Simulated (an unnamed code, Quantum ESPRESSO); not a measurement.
**ZrAl3 (Pm-3m): zone-centre phonons**

Aim: the zone-centre modes of ZrAl3 (Pm-3m).

Main program and level: Quantum ESPRESSO 7.5; DFT LDA, scalar-relativistic, plane waves, GBRV ultrasoft pseudopotentials.

Most raw output is cut from this account.

## 1. Starting point

Symmetry: Pm-3m, No. 221, cubic system. The conventional cell has a = 4.082 Å, b = 4.082 Å, c = 4.082 Å, α = 90.00°, β = 90.00°, γ = 90.00°. Zr has 12 Al at 2.89 Å nearest. Nearest to Al lie 4 Zr at 2.89 Å and 8 Al at 2.89 Å. Farther neighbours are not listed.

Structure file:

```
Zr Al
1.0
     4.08196    0.00000    0.00000
     0.00000    4.08196    0.00000
     0.00000    0.00000    4.08196
Zr Al
1 3
Direct
  0.00000 0.00000 0.00000
  0.00000 0.50000 0.50000
  0.50000 0.00000 0.50000
  0.50000 0.50000 0.00000
```

## 2. A first look

Before anything dear is run, a loose run with smearing shows whether this is a metal and how far the cell is from rest.

Input file probe.in:

```
&control
   calculation = 'scf'
   prefix = 'x'
   outdir = './tmp'
   pseudo_dir = './pseudo'
   tprnfor = .true.
   tstress = .true.
   verbosity = 'high'
/
&system
   ibrav = 1
   celldm(1) = 7.71378609
   nat = 4
   ntyp = 2
   ecutwfc = 40.0
   ecutrho = 240.0
   occupations = 'smearing'
   smearing = 'gaussian'
   degauss = 0.01
/
&electrons
   conv_thr = 1.0d-07
   mixing_beta = 0.7
   electron_maxstep = 100
/
ATOMIC_SPECIES
 Zr     91.2240  Zr.upf
 Al     26.9815  Al.upf
ATOMIC_POSITIONS crystal
 Zr     0.000000000   0.000000000   0.000000000
 Al     0.000000000   0.500000000   0.500000000
 Al     0.500000000   0.000000000   0.500000000
 Al     0.500000000   0.500000000   0.000000000
K_POINTS automatic
 4 4 4 0 0 0
```

Launch:

```bash
$ OMP_NUM_THREADS=1 mpirun -n 4 pw.x -nk 4 -in probe.in > probe.out
```

Read from the output:

- volume per atom: 17.00 Å³
- pressure: -3.246 GPa
- gap on the k-mesh: 0 eV

No gap opens on this mesh, so smearing is kept; the start stands at -3.2 GPa.

## 3. Relaxation

Frequencies change by per cents with a per cent of volume, so the structure is first brought to rest at this level of theory.

Input file relax.in:

```
&control
   calculation = 'vc-relax'
   prefix = 'x'
   outdir = './tmp'
   pseudo_dir = './pseudo'
   tprnfor = .true.
   tstress = .true.
   forc_conv_thr = 2.0d-05
   etot_conv_thr = 1.0d-07
   nstep = 40
/
&system
   ibrav = 1
   celldm(1) = 7.71378609
   nat = 4
   ntyp = 2
   ecutwfc = 40.0
   ecutrho = 240.0
   occupations = 'smearing'
   smearing = 'mv'
   degauss = 0.02
/
&electrons
   conv_thr = 1.0d-11
   mixing_beta = 0.7
   electron_maxstep = 100
/
&ions
/
&cell
   press_conv_thr = 0.1
/
ATOMIC_SPECIES
 Zr     91.2240  Zr.upf
 Al     26.9815  Al.upf
ATOMIC_POSITIONS crystal
 Zr     0.000000000   0.000000000   0.000000000
 Al     0.000000000   0.500000000   0.500000000
 Al     0.500000000   0.000000000   0.500000000
 Al     0.500000000   0.500000000   0.000000000
K_POINTS automatic
 8 8 8 0 0 0
```

Launch:

```bash
$ OMP_NUM_THREADS=1 mpirun -n 4 pw.x -nk 4 -in relax.in > relax.out
```

Relaxation path:

```csv
step,energy less that of the first step (eV),largest force (eV/Å),pressure (GPa),volume (Å³)
1,0.0000,0.0000,-3.52,68.02
2,-0.0196,0.0000,-1.66,66.80
3,-0.0249,0.0000,0.09,65.75
4,-0.0249,0.0000,0.00,65.80
5,-0.0249,0.0000,0.00,65.80
6,-0.0248,0.0000,0.00,65.80
```

```csv
"conventional cell, symmetrised",before,after,change
a (Å),4.082,4.037,-1.1 %
b (Å),4.082,4.037,-1.1 %
c (Å),4.082,4.037,-1.1 %
volume (Å³/atom),17.00,16.45,-3.3 %
```

The relaxed structure:

```xyz
4
Lattice="4.0372 0.0000 0.0000 0.0000 4.0372 0.0000 0.0000 0.0000 4.0372" Properties=species:S:1:pos:R:3 pbc="T T T"
Zr    0.0000    0.0000    0.0000
Al    0.0000    2.0186    2.0186
Al    2.0186    0.0000    2.0186
Al    2.0186    2.0186    0.0000
```

The last row of the table of steps is pw.x's closing run on a basis chosen anew for the final cell, so its energy can jump.

Numbers from this step:

* volume per atom: 16.45 Å³
* pressure: -0.001 GPa

The volume changes by -3.3 % from the cell with which this run began.

## 4. Self-consistent run for the response

Perturbation theory inherits every error of the wavefunctions, so the threshold is set near the limit of the arithmetic. Smearing stays on, as the first look found no gap above 0.3 eV.

Input file scf.in:

```
&control
   calculation = 'scf'
   prefix = 'x'
   outdir = './tmp'
   pseudo_dir = './pseudo'
   tprnfor = .true.
   tstress = .true.
/
&system
   ibrav = 1
   celldm(1) = 7.62923016
   nat = 4
   ntyp = 2
   ecutwfc = 40.0
   ecutrho = 240.0
   occupations = 'smearing'
   smearing = 'mv'
   degauss = 0.02
/
&electrons
   conv_thr = 1.0d-12
   mixing_beta = 0.7
   electron_maxstep = 100
/
ATOMIC_SPECIES
 Zr     91.2240  Zr.upf
 Al     26.9815  Al.upf
ATOMIC_POSITIONS crystal
 Zr     0.000000000   0.000000000   0.000000000
 Al     0.000000000   0.500000000   0.500000000
 Al     0.500000000   0.000000000   0.500000000
 Al     0.500000000   0.500000000   0.000000000
K_POINTS automatic
 8 8 8 0 0 0
```

Launch:

```bash
$ OMP_NUM_THREADS=1 mpirun -n 4 pw.x -nk 4 -in scf.in > scf.out
```

The cell stands at -0.001 GPa, close enough for phonons.

## 5. Linear response at Γ

At q = 0 one unit cell holds all displacements; symmetry groups them into irreducible representations that are solved one by one. With smeared occupations no response to a homogeneous field can be asked.

Input file ph.in:

```
phonons
&inputph
   prefix = 'x'
   outdir = './tmp'
   fildyn = 'g.dyn'
   tr2_ph = 1.0d-18
   alpha_mix(1) = 0.4
   nmix_ph = 8
/
0.000000000 0.000000000 0.000000000
```

Launch:

```bash
$ OMP_NUM_THREADS=1 mpirun -n 4 ph.x -nk 4 -in ph.in > ph.out
```

Read from the output:

* largest acoustic frequency at the zone centre before the sum rule: -6.59 cm⁻¹
* highest optical zone-centre mode (no LO-TO term): 334.7 cm⁻¹
* lowest optical zone-centre mode: 216.2 cm⁻¹

The acoustic modes at Γ come out as far as 6.6 cm⁻¹ from zero, where they should vanish, a small numerical error.

## 6. Zone-centre analysis

A rigid shift of the crystal must cost nothing, but grids and finite bases break this; the acoustic sum rule is imposed before the matrix is diagonalised again.

Input file dynmat.in:

```
&input
   fildyn = 'g.dyn'
   asr = 'simple'
   fileig = 'dynmat.eig'
/
```

Launch:

```bash
$ dynmat.x -in dynmat.in > dynmat.out
```

Read from the output:

| Property | Result |
| --- | --- |
| highest optical zone-centre mode (no LO-TO term) | 334.8 cm⁻¹ |
| lowest optical zone-centre mode | 216.4 cm⁻¹ |

Unit eigenvectors of the mass-weighted matrix after the sum rule; no LO-TO term. Modes at Γ, with each element's share of the kinetic energy:

```csv
mode,frequency (cm⁻¹),symmetry,Zr %,Al %
1,0.0,acoustic,53,47
2,0.0,acoustic,53,47
3,0.0,acoustic,53,47
4,216.4,T1u,28,72
5,216.4,T1u,28,72
6,216.4,T1u,28,72
7,283.9,T2u,0,100
8,283.9,T2u,0,100
9,283.9,T2u,0,100
10,334.8,T1u,19,81
11,334.8,T1u,19,81
12,334.8,T1u,19,81
```

Displacements in mode 6 (216.4 cm⁻¹), the largest set to 1:
```
Zr1  0.00 -0.01 -0.34
Al2 -0.01  0.00  0.07
Al3  0.00  0.04  0.07
Al4  0.00  0.00  1.00
```

Displacements in mode 11 (334.8 cm⁻¹), the largest set to 1:
```
Zr1 -0.41 -0.04  0.01
Al2 -0.61  0.10 -0.03
Al3  1.00 -0.06 -0.03
Al4  1.00  0.10  0.02
```

The rule moves no optical mode by more than 0.2 cm⁻¹.

## 7. Sum rules set otherwise: a sum rule for molecules or wires on a crystal

This rule also removes rotations, which suits molecules and not a crystal; it is tried to see the harm.

Input file dynmat.in:

```
&input
   fildyn = 'g.dyn'
   asr = 'zero-dim'
   fileig = 'dynmat.eig'
/
```

Launch:

```bash
$ dynmat.x -in dynmat.in > dynmat.out
```

The run ended normally, but on settings that are not sound.

The fault: a sum rule for molecules or wires on a crystal; 3 optical modes are projected out to zero frequency, as if they were rotations.

For a crystal the rule has to be 'simple' or 'crystal'.

Zone-centre frequencies as printed; negative means imaginary. Modes:

```csv
mode,frequency (cm⁻¹)
1,0
2,0
3,0
4,0
5,0
6,0
7,216.2
8,267.5
9,267.5
10,334.7
11,351.5
12,351.5
```

## 8. Sum rules set otherwise (asr crystal)

The rule can be imposed in more than one way; the choices should agree where the raw error is small.

Input file dynmat.in:

```
&input
   fildyn = 'g.dyn'
   asr = 'crystal'
   fileig = 'dynmat.eig'
/
```

Launch:

```bash
$ dynmat.x -in dynmat.in > dynmat.out
```

Read from the output:

| Property | Result |
| --- | --- |
| highest optical zone-centre mode (no LO-TO term) | 334.7 cm⁻¹ |
| lowest optical zone-centre mode | 216.2 cm⁻¹ |

Zone-centre frequencies as printed; negative means imaginary. Modes:

```csv
mode,frequency (cm⁻¹)
1,0
2,0
3,0
4,216.2
5,216.2
6,216.2
7,283.8
8,283.8
9,283.8
10,334.7
11,334.7
12,334.7
```

Against the first rule no mode moves by more than 0.2 cm⁻¹.

## 9. The same in the unnamed code

The same cell goes through another code, with its own cutoff. It uses its own PAW datasets, so the potentials differ. Its k mesh is centred on Γ.

This step: DFT LDA, scalar-relativistic, plane waves, PAW (unnamed code).

Input file input.yaml:

```yaml
crystal:
  lattice:
    - [4.0372147367, 0.0, 0.0]
    - [0.0, 4.0372147367, 0.0]
    - [0.0, 0.0, 4.0372147367]
  atoms:
    - { symbol: Zr, position: [0.0, 0.0, 0.0] }
    - { symbol: Al, position: [0.0, 0.5, 0.5] }
    - { symbol: Al, position: [0.5, 0.0, 0.5] }
    - { symbol: Al, position: [0.5, 0.5, 0.0] }
kpoints:
  mp_grid: { grid: [8, 8, 8] }
hamiltonian:
  xc: lda
scf:
  occupations: { method: cold, width: 0.27211 }
output:
  eigenvalues: true
phonons:
  method: dfpt
```

Launch:

```bash
$ dft run input.yaml --threads 4 --pin off --max-ram 8192MiB --backend cpu --events-out ev --progress --plain --runs-dir out
```

Run time: 12 s. Hardware: 4 threads; peak memory 0.73 GiB; 43 s of CPU time.

Read from the output:

* sum-rule residual before enforcement: 6.20e-5 eV/Å²
* highest optical zone-centre mode (no LO-TO term): 334.2 cm⁻¹
* lowest optical zone-centre mode: 217.3 cm⁻¹

## 10. Side by side: QE GBRV and the unnamed code, PAW

Numbers from this step:

| Quantity | Value |
| --- | --- |
| root-mean-square difference | 0.65 cm⁻¹ |
| largest difference | 0.93 cm⁻¹ |

Frequencies side by side, by row:

```csv
q (reciprocal lattice),mode,QE GBRV (cm⁻¹),"unnamed code, PAW (cm⁻¹)"
0 0 0,1,0,0
0 0 0,2,0,0
0 0 0,3,0,0
0 0 0,4,216.4,217.3
0 0 0,5,216.4,217.3
0 0 0,6,216.4,217.3
0 0 0,7,283.9,283.9
0 0 0,8,283.9,283.9
0 0 0,9,283.9,283.9
0 0 0,10,334.8,334.2
0 0 0,11,334.8,334.2
0 0 0,12,334.8,334.2
```

At the zone centre the largest difference (acoustic modes at Γ apart) is 0.3 % of the highest mode.

## 11. Results

| Quantity | Value |
| --- | --- |
| space group after relaxation | Pm-3m |
| volume per atom | 16.5 Å³ |
| highest optical zone-centre mode (no LO-TO term) | 334.8 cm⁻¹ |
| lowest optical zone-centre mode | 216.4 cm⁻¹ |
| imaginary optical modes at the zone centre (no q mesh in this session) | none |
| largest difference from the unnamed code, PAW | 0.93 cm⁻¹ |

At the LDA level the optical modes of ZrAl3 (Pm-3m) at the zone centre run from 216 to 335 cm⁻¹. Of the 9 optical modes, 6 are infrared active alone and 3 are silent. QE GBRV and the unnamed code, PAW agree to 0.93 cm⁻¹ (0.3 % of the highest mode compared) on all solved modes but the acoustic ones at Γ, without the LO-TO term. These are harmonic frequencies at zero temperature: anharmonic shifts and linewidths and thermal expansion are left out. In a metal the frequencies hang on the k mesh and the smearing, most of all near Kohn anomalies. The runs are without spin polarisation, although the cell has an odd electron count or an open d or f shell, so a magnetic state was not tested. The LDA runs differ in the fit of the correlation energy, Perdew-Zunger in some and Perdew-Wang in others. The structure comes from a database and need not be the phase that is stable at ambient conditions.

[Host names and launcher messages were left out of these logs when they were recorded.]

[Logs are printed without paths, hosts, clocks, repeated set-up lines and the standing remarks that a program may print on its own settings, such as how far it seeks lower states.]

[Hosts, paths, dates, database ids (printed as entryN), source tags and the programs' standing remarks are cut or masked in the printed files.]
